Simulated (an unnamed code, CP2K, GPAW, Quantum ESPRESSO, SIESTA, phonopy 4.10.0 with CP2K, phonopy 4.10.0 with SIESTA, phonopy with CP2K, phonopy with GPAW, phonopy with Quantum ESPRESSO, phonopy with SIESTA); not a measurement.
# GaAs (F-43m): modes at Γ in several programs, part 2 of 2

Wanted: relaxed cell and Γ modes of GaAs (F-43m), from more than one program.

Quantum ESPRESSO 7.5; DFT LDA, scalar-relativistic, plane waves, JTH PAW pseudopotentials (first level; the others are named where they enter).

So far, highest optical zone-centre mode (no LO-TO term) (cm⁻¹): step 5 (from forces to phonons, Quantum ESPRESSO LDA (own cell)) 269; step 7 (force constants by phonopy, GPAW LDA) 280.

### 9. Relaxing the cell, SIESTA LDA DZP

A level has its own equilibrium cell, which is sought here; levels that aren't relaxed below take the first one's cell. Strictly confined atomic orbitals (DZP) keep the basis small; forces then carry an error of the basis and a ripple from the real-space grid.

This step: DFT LDA, numerical atomic orbitals (DZP), PseudoDojo norm-conserving pseudopotentials converted to PSML (SIESTA 5.4.2).

The input, relax.py:

```python
import os
import numpy as np
from ase.io import read, write
from ase.units import Rydberg
from ase.calculators.siesta import Siesta
from ase.calculators.siesta.parameters import Species
from ase.constraints import FixSymmetry
from ase.optimize import BFGS
from ase.filters import FrechetCellFilter

def calculator(label):
    return Siesta(label='siesta', directory=label, command='mpirun -n 4 siesta < PREFIX.fdf > PREFIX.out', xc='PW92', basis_set='DZP',
                  energy_shift=0.02 * Rydberg, mesh_cutoff=800 * Rydberg, spin='non-polarized', pseudo_path=os.path.abspath('pseudo'), symlink_pseudos=True,
                  species=[Species(symbol=e, basis_set='DZP', pseudopotential=e + '.psml') for e in ['Ga', 'As']],
                  fdf_arguments={'kgrid.MonkhorstPack': ['10 0 0 0.0', '0 10 0 0.0', '0 0 10 0.0'], 'SCF.DM.Tolerance': 1e-6, 'MaxSCFIterations': 200, 'SCF.MustConverge': True,
                                 'ElectronicTemperature': '0.01 eV', 'SCF.Mixer.Weight': 0.2, 'SCF.Mixer.History': 8, 'Diag.ParallelOverK': True,
                                 'Grid.CellSampling': ['0.5 0.5 0.0', '0.5 0.0 0.5', '0.0 0.5 0.5']})

atoms = read('POSCAR')
atoms.set_constraint(FixSymmetry(atoms, symprec=1e-3))
atoms.calc = calculator('relax')
opt = BFGS(FrechetCellFilter(atoms), trajectory='relax.traj')
if not opt.run(fmax=0.002, steps=80):
    raise RuntimeError('relaxation not converged')
print('cell', atoms.cell.cellpar().round(4), 'volume per atom', round(atoms.get_volume() / len(atoms), 4))
```

The input, POSCAR:

```
Ga As
 1.0000000000000000
    -2.8011573000000003    0.0000000000000000    2.8011572999999994
     0.0000000000000000    2.8011572999999976    2.8011572999999990
    -2.8011573000000003    2.8011572999999976    0.0000000000000000
 Ga  As 
   1   1
Direct
 -0.0000000000000000  0.0000000000000000  0.0000000000000000
  0.2500000000000000  0.2500000000000000  0.2500000000000000
```

On the command line:

```console
python relax.py
```

The log of the run:

```text
[clock times left out]
Step          Energy          fmax
BFGS:    0    -4958.233780        0.173836
BFGS:    1    -4958.234933        0.136519
BFGS:    2    -4958.236816        0.002146
BFGS:    3    -4958.236816        0.000351
cell [ 3.9847  3.9847  3.9847 60.     60.     60.    ] volume per atom 22.3688
```

Relaxation path:

| step | energy less that of the first step (eV) | largest force (eV/Å) | volume (Å³) |
| --- | --- | --- | --- |
| 1 | 0.0000 | 0.0005 | 43.96 |
| 2 | -0.0012 | 0.0009 | 44.12 |
| 3 | -0.0030 | 0.0025 | 44.73 |
| 4 | -0.0030 | 0.0024 | 44.74 |

| conventional cell, symmetrised | before | after | change |
| --- | --- | --- | --- |
| a (Å) | 5.602 | 5.635 | +0.6 % |
| b (Å) | 5.602 | 5.635 | +0.6 % |
| c (Å) | 5.602 | 5.635 | +0.6 % |
| volume (Å³/atom) | 21.98 | 22.37 | +1.8 % |

The relaxed structure:

```
CELL_PARAMETERS angstrom
-2.81761 0.00000 2.81761
0.00000 2.81761 2.81761
-2.81761 2.81761 0.00000
ATOMIC_POSITIONS crystal
Ga 0.00000 0.00000 0.00000
As 0.25000 0.25000 0.25000
```

Numbers from this step:

```yaml
volume_per_atom: 22.37 Å³
```

Its volume is 1.8 % above that of the first level.

### 10. Displaced cells, SIESTA LDA DZP (own cell)

The input, forces.py:

```python
import os
import numpy as np
from ase.io import read, write
from ase.units import Rydberg
from ase.calculators.siesta import Siesta
from ase.calculators.siesta.parameters import Species
from glob import glob

def calculator(label):
    return Siesta(label='siesta', directory=label, command='mpirun -n 4 siesta < PREFIX.fdf > PREFIX.out', xc='PW92', basis_set='DZP',
                  energy_shift=0.02 * Rydberg, mesh_cutoff=800 * Rydberg, spin='non-polarized', pseudo_path=os.path.abspath('pseudo'), symlink_pseudos=True,
                  species=[Species(symbol=e, basis_set='DZP', pseudopotential=e + '.psml') for e in ['Ga', 'As']],
                  fdf_arguments={'kgrid.MonkhorstPack': ['10 0 0 0.0', '0 10 0 0.0', '0 0 10 0.0'], 'SCF.DM.Tolerance': 1e-6, 'MaxSCFIterations': 200, 'SCF.MustConverge': True,
                                 'ElectronicTemperature': '0.01 eV', 'SCF.Mixer.Weight': 0.2, 'SCF.Mixer.History': 8, 'Diag.ParallelOverK': True,
                                 'Grid.CellSampling': ['0.5 0.5 0.0', '0.5 0.0 0.5', '0.0 0.5 0.5']})

forces = []
for name in sorted(glob('POSCAR-*')):
    atoms = read(name, format='vasp')
    atoms.calc = calculator(name.replace('POSCAR', 'disp'))
    forces.append(atoms.get_forces())
    print(name, 'energy', round(atoms.get_potential_energy(), 6), 'eV  largest force', round(float(abs(forces[-1]).max()), 5), 'eV/A', flush=True)
np.save('forces.npy', np.array(forces))
```

The input, POSCAR:

```
Ga As
 1.0000000000000000
    -2.8176112999999998    0.0000000000000000    2.8176112999999998
     0.0000000000000000    2.8176113000000034    2.8176113000000007
    -2.8176112999999998    2.8176113000000029    0.0000000000000000
 Ga  As 
   1   1
Direct
 -0.0000000000000000  0.0000000000000000 -0.0000000000000000
  0.2500000000000001  0.2500000000000001  0.2499999999999999
```

The input, displace.py:

```python
import phonopy
from phonopy.interface.calculator import read_crystal_structure, write_supercells_with_displacements

cell, info = read_crystal_structure('POSCAR', interface_mode='vasp')
ph = phonopy.Phonopy(cell, supercell_matrix=[1, 1, 1], primitive_matrix='P')
ph.generate_displacements(distance=0.01)
write_supercells_with_displacements('vasp', ph.supercell, ph.supercells_with_displacements)
ph.save('phonopy_disp.yaml')
print(len(ph.supercells_with_displacements), 'displaced supercells of', len(ph.supercell), 'atoms')
```

On the command line:

```console
python displace.py
python forces.py
```

The log of the run:

```text
POSCAR-001 energy -4958.236272 eV  largest force 0.07725 eV/A
POSCAR-002 energy -4958.236278 eV  largest force 0.07688 eV/A
```

Worked out from the results:

| Quantity | Value |
| --- | --- |
| net force left over, by displaced cell | 0.0012, 0.00135 eV/Å |

The largest force component is 0.077 eV/Å.

### 11. From forces to phonons, SIESTA LDA DZP (own cell)

The input, phonons.py:

```python
import numpy as np
import phonopy

ph = phonopy.load('phonopy_disp.yaml', produce_fc=False, is_nac=False)
f = np.load('forces.npy')
ph.forces = f - f.mean(axis=1, keepdims=True)
ph.produce_force_constants()
ph.symmetrize_force_constants()
ph.run_qpoints([[0, 0, 0]])
print('THz', np.round(ph.qpoints.frequencies[0], 3))
ph.set_irreps([0, 0, 0], degeneracy_tolerance=0.05)
ph.show_irreps()
```

On the command line:

```console
python phonons.py
```

The log of the run:

```text
THz [-0.    -0.     0.     8.557  8.557  8.557]

-------------------------------
  Irreducible representations
-------------------------------
q-point: [0. 0. 0.]
Point group: -43m
Point group at q-point: -43m

Original rotation matrices:

     1         2         3         4         5         6
 --------  --------  --------  --------  --------  --------
  1  0  0  -1 -1 -1   0  1  0   0  0  1   0  0  1   1  0  0
  0  1  0   0  0  1   1  0  0  -1 -1 -1  -1 -1 -1   0  1  0
  0  0  1   1  0  0  -1 -1 -1   0  1  0   1  0  0  -1 -1 -1

     7         8         9        10        11        12
 --------  --------  --------  --------  --------  --------
[...]
13        14        15        16        17        18
 --------  --------  --------  --------  --------  --------
[...]
19        20        21        22        23        24
[...]
Transformation matrix:

-0.500  0.000 -0.500
 0.000  0.500  0.500
 0.500  0.500 -0.000

Rotation matrices after transformation matrix:

     E        S4        C2        S4        C2        sgd
[...]
C2        sgd       C3        sgd       C3        S4
[...]
C3        sgd       C3        S4        C3        S4
 --------  --------  --------  --------  --------  --------
[...]
C3        sgd       C3        sgd       C3        S4
 --------  --------  --------  --------  --------  --------
[...]
0  0  1   0  0 -1   0  0 -1   0  0  1   0  0 -1   0  0  1
 -1  0  0   0 -1  0   1  0  0   0  1  0  -1  0  0   0 -1  0

Character table:

  1 (  -0.000): T2
    ( 3,   0.0) ( 1, 180.0) ( 1, 180.0) ( 1, 180.0) ( 1, 180.0) ( 1,   0.0)
    ( 1, 180.0) ( 1,   0.0) ( 0,   0.0) ( 1,   0.0) ( 0,   0.0) ( 1, 180.0)
    ( 0,   0.0) ( 1,   0.0) ( 0,   0.0) ( 1, 180.0) ( 0,   0.0) ( 1, 180.0)
[...]
4 (   8.557): T2
[...]
( 0,   0.0) ( 1,   0.0) ( 0,   0.0) ( 1, 180.0) ( 0,   0.0) ( 1, 180.0)
    ( 0,   0.0) ( 1,   0.0) ( 0,   0.0) ( 1,   0.0) ( 0,   0.0) ( 1, 180.0)
```

Worked out from the results:

```yaml
highest_optical_zone_centre_mode_no_lo_to_term: 285.4 cm⁻¹
lowest_optical_zone_centre_mode: 285.4 cm⁻¹
```

No LO-TO term; unit eigenvectors of the mass-weighted matrix. Modes at Γ, with each element's share of the kinetic energy:

| mode | frequency (cm⁻¹) | symmetry | Ga % | As % |
| --- | --- | --- | --- | --- |
| 1 | 0.0 | T2 | 48 | 52 |
| 2 | 0.0 | T2 | 48 | 52 |
| 3 | 0.0 | T2 | 48 | 52 |
| 4 | 285.4 | T2 | 52 | 48 |
| 5 | 285.4 | T2 | 52 | 48 |
| 6 | 285.4 | T2 | 52 | 48 |

The highest optical mode goes from 269 cm⁻¹ in the first level to 285 cm⁻¹, in a cell 1.8 % larger.

### 12. The two compared: Quantum ESPRESSO LDA JTH PAW 50 (own cell) and SIESTA LDA DZP (own cell)

Worked out from the results:

```yaml
root_mean_square_difference: 16.44 cm⁻¹
largest_difference: 16.44 cm⁻¹
```

Optical modes, paired by symmetry label. Frequencies side by side, by row:

| q (reciprocal lattice) | mode | Quantum ESPRESSO LDA JTH PAW 50 (own cell) (cm⁻¹) | SIESTA LDA DZP (own cell) (cm⁻¹) |
| --- | --- | --- | --- |
| 0 0 0 | 4 | 269 | 285.4 |
| 0 0 0 | 5 | 269 | 285.4 |
| 0 0 0 | 6 | 269 | 285.4 |

The largest difference on the solved modes is 16.4 cm⁻¹, 6.1 % of the first level's highest frequency, on a mode that goes from 269 to 285 cm⁻¹.

### 13. Forces on displaced atoms, CP2K LDA DZVP-MOLOPT-SR-GTH

Gaussian orbitals (DZVP-MOLOPT-SR-GTH) carry the states and a plane-wave grid the density; both limit the forces.

This step: DFT LDA, Gaussian and plane waves, DZVP-MOLOPT-SR-GTH basis, GTH pseudopotentials (CP2K 2026.2).

The input, forces.py:

```python
import os
import numpy as np
from ase.io import read, write
from ase.units import Rydberg
from ase.calculators.cp2k import CP2K
from glob import glob

INP = '''&FORCE_EVAL
 &DFT
  &XC
   &XC_FUNCTIONAL PADE
   &END
  &END
  &MGRID
   REL_CUTOFF 60
  &END
  &QS
   EPS_DEFAULT 1E-12
  &END
  &KPOINTS
   SCHEME MONKHORST-PACK 10 10 10
   GAMMA_CENTERED T
  &END
  &SCF
   EPS_SCF 2E-8
   SCF_GUESS ATOMIC
   ADDED_MOS 8
   &DIAGONALIZATION
   &END
   &MIXING
    METHOD BROYDEN_MIXING
    ALPHA 0.2
    NBUFFER 10
   &END
   &SMEAR
    METHOD FERMI_DIRAC
    ELECTRONIC_TEMPERATURE 300
   &END
  &END
 &END
&END'''

def calculator(label):
    return CP2K(command='mpirun -n 4 cp2k.psmp -s', label=label, xc=None, basis_set='DZVP-MOLOPT-SR-GTH', basis_set_file='BASIS_MOLOPT',
                potential_file='GTH_POTENTIALS', pseudo_potential='GTH-PADE', cutoff=1200 * Rydberg, max_scf=200,
                stress_tensor=False, print_level='MEDIUM', inp=INP)

forces = []
for name in sorted(glob('POSCAR-*')):
    atoms = read(name, format='vasp')
    atoms.calc = calculator(name.replace('POSCAR', 'disp'))
    forces.append(atoms.get_forces())
    print(name, 'energy', round(atoms.get_potential_energy(), 6), 'eV  largest force', round(float(abs(forces[-1]).max()), 5), 'eV/A', flush=True)
    atoms.calc.close()
np.save('forces.npy', np.array(forces))
```

The input, POSCAR:

```
Ga As
 1.0000000000000000
    -2.8011573000000003    0.0000000000000000    2.8011572999999994
     0.0000000000000000    2.8011572999999976    2.8011572999999990
    -2.8011573000000003    2.8011572999999976    0.0000000000000000
 Ga  As 
   1   1
Direct
 -0.0000000000000000  0.0000000000000000  0.0000000000000000
  0.2500000000000000  0.2500000000000000  0.2500000000000000
```

displace.py is that of step 10.

On the command line:

```console
python displace.py
python forces.py
```

The log of the run:

```text
POSCAR-001 energy -2202.265236 eV  largest force 0.07153 eV/A
POSCAR-002 energy -2202.265235 eV  largest force 0.07153 eV/A
```

Worked out from the results:

* net force left over, by displaced cell: 8.00e-5, 0 eV/Å

The largest force component is 0.072 eV/Å.

### 14. Force constants by phonopy, CP2K LDA DZVP-MOLOPT-SR-GTH

phonons.py is that of step 11.

On the command line:

```console
python phonons.py
```

The log of the run:

```text
THz [-0.     0.     0.     8.273  8.273  8.273]

-------------------------------
  Irreducible representations
-------------------------------
q-point: [0. 0. 0.]
Point group: -43m
Point group at q-point: -43m

Original rotation matrices:

     1         2         3         4         5         6
 --------  --------  --------  --------  --------  --------
  1  0  0  -1 -1 -1   0  1  0   0  0  1   0  0  1   1  0  0
  0  1  0   0  0  1   1  0  0  -1 -1 -1  -1 -1 -1   0  1  0
  0  0  1   1  0  0  -1 -1 -1   0  1  0   1  0  0  -1 -1 -1

     7         8         9        10        11        12
 --------  --------  --------  --------  --------  --------
[...]
13        14        15        16        17        18
 --------  --------  --------  --------  --------  --------
[...]
19        20        21        22        23        24
[...]
Transformation matrix:

-0.500  0.000 -0.500
 0.000  0.500  0.500
 0.500  0.500  0.000

Rotation matrices after transformation matrix:

     E        S4        C2        S4        C2        sgd
[...]
C2        sgd       C3        sgd       C3        S4
[...]
C3        sgd       C3        S4        C3        S4
 --------  --------  --------  --------  --------  --------
[...]
C3        sgd       C3        sgd       C3        S4
 --------  --------  --------  --------  --------  --------
[...]
0  0  1   0  0 -1   0  0 -1   0  0  1   0  0 -1   0  0  1
 -1  0  0   0 -1  0   1  0  0   0  1  0  -1  0  0   0 -1  0

Character table:

  1 (  -0.000): T2
    ( 3,   0.0) ( 1, 180.0) ( 1, 180.0) ( 1, 180.0) ( 1, 180.0) ( 1,   0.0)
    ( 1, 180.0) ( 1,   0.0) ( 0,   0.0) ( 1,   0.0) ( 0,   0.0) ( 1, 180.0)
    ( 0,   0.0) ( 1,   0.0) ( 0,   0.0) ( 1, 180.0) ( 0,   0.0) ( 1, 180.0)
[...]
4 (   8.273): T2
[...]
( 0,   0.0) ( 1,   0.0) ( 0,   0.0) ( 1, 180.0) ( 0,   0.0) ( 1, 180.0)
    ( 0,   0.0) ( 1,   0.0) ( 0,   0.0) ( 1,   0.0) ( 0,   0.0) ( 1, 180.0)
```

Numbers from this step:

```
highest optical zone-centre mode (no LO-TO term) : 275.9 cm⁻¹
lowest optical zone-centre mode                  : 275.9 cm⁻¹
```

No LO-TO term; unit eigenvectors of the mass-weighted matrix. The modes at Γ (shares of kinetic energy by element, %):

| mode | frequency (cm⁻¹) | symmetry | Ga % | As % |
| --- | --- | --- | --- | --- |
| 1 | 0.0 | T2 | 48 | 52 |
| 2 | 0.0 | T2 | 48 | 52 |
| 3 | 0.0 | T2 | 48 | 52 |
| 4 | 275.9 | T2 | 52 | 48 |
| 5 | 275.9 | T2 | 52 | 48 |
| 6 | 275.9 | T2 | 52 | 48 |

The highest optical mode goes from 269 cm⁻¹ in the first level to 276 cm⁻¹ in the same cell.

### 15. The two compared: Quantum ESPRESSO LDA JTH PAW 50 (own cell) and CP2K LDA DZVP-MOLOPT-SR-GTH 1200

Worked out from the results:

```yaml
root_mean_square_difference: 6.94 cm⁻¹
largest_difference: 6.94 cm⁻¹
```

Optical modes, paired by symmetry label. Frequencies side by side, by row:

| q (reciprocal lattice) | mode | Quantum ESPRESSO LDA JTH PAW 50 (own cell) (cm⁻¹) | CP2K LDA DZVP-MOLOPT-SR-GTH 1200 (cm⁻¹) |
| --- | --- | --- | --- |
| 0 0 0 | 4 | 269 | 275.9 |
| 0 0 0 | 5 | 269 | 275.9 |
| 0 0 0 | 6 | 269 | 275.9 |

The largest difference on the solved modes is 6.9 cm⁻¹, 2.6 % of the first level's highest frequency, on a mode that goes from 269 to 276 cm⁻¹.

### 16. The ladder

Results are set side by side.

Optical modes at the zone centre, no LO-TO term. Levels:

| level | volume (Å³/atom) | highest (cm⁻¹) | median (cm⁻¹) | lowest optical (cm⁻¹) | imaginary modes |
| --- | --- | --- | --- | --- | --- |
| Quantum ESPRESSO LDA JTH PAW 50 (own cell) | 21.98 | 269 | 269 | 269 | 0 |
| GPAW LDA 500 | 21.98 | 279.8 | 279.8 | 279.8 | 0 |
| SIESTA LDA DZP (own cell) | 22.37 | 285.4 | 285.4 | 285.4 | 0 |
| CP2K LDA DZVP-MOLOPT-SR-GTH 1200 | 21.98 | 275.9 | 275.9 | 275.9 | 0 |

The highest mode spans 269.0 to 285.4 cm⁻¹ over the rows.

### 17. Outcome

| Property | Result |
| --- | --- |
| space group after relaxation | F-43m |
| highest and lowest optical mode, Quantum ESPRESSO LDA JTH PAW 50 (own cell) | 269 and 269 cm⁻¹ |
| highest and lowest optical mode, GPAW LDA 500 | 280 and 280 cm⁻¹ |
| highest and lowest optical mode, SIESTA LDA DZP (own cell) | 285 and 285 cm⁻¹ |
| highest and lowest optical mode, CP2K LDA DZVP-MOLOPT-SR-GTH 1200 | 276 and 276 cm⁻¹ |
| highest optical zone-centre mode (no LO-TO term) (first level) | 269.0 cm⁻¹ |

In words: With Quantum ESPRESSO LDA the optical modes of GaAs at the zone centre lie at 269 cm⁻¹, so it is stable at Γ. Without the LO-TO term the highest polar mode is the transverse one. In the first level's cell, CP2K LDA DZVP-MOLOPT-SR-GTH 1200 misses Quantum ESPRESSO LDA JTH PAW 50 by 2.6 %, and GPAW LDA 500, the farthest, misses it by 4.0 % of its highest frequency (root mean square). Each in its own relaxed cell, SIESTA LDA DZP misses Quantum ESPRESSO LDA JTH PAW 50 by 6.1 % of its highest frequency (root mean square). Of the further levels GPAW LDA 500 and CP2K LDA DZVP-MOLOPT-SR-GTH 1200 stand closest, 1.4 % apart by the same measure, nearer to each other than either is to the first. No row of the table has an imaginary mode at the zone centre; other wavevectors were not solved. No LO-TO term was added to the displaced-cell results, so polar modes near Γ lack their splitting. These are harmonic frequencies at zero temperature: anharmonic shifts and linewidths and thermal expansion are left out. The unnamed code's run uses PAW files made for PBE under another functional.

[Host names and launcher messages were left out of these logs when they were recorded.]

[Logs are printed without paths, hosts, clocks, repeated set-up lines and the standing remarks that a program may print on its own settings, such as how far it seeks lower states.]

[Hosts, paths, dates, database ids (printed as entryN), source tags and the programs' standing remarks are cut or masked in the printed files.]
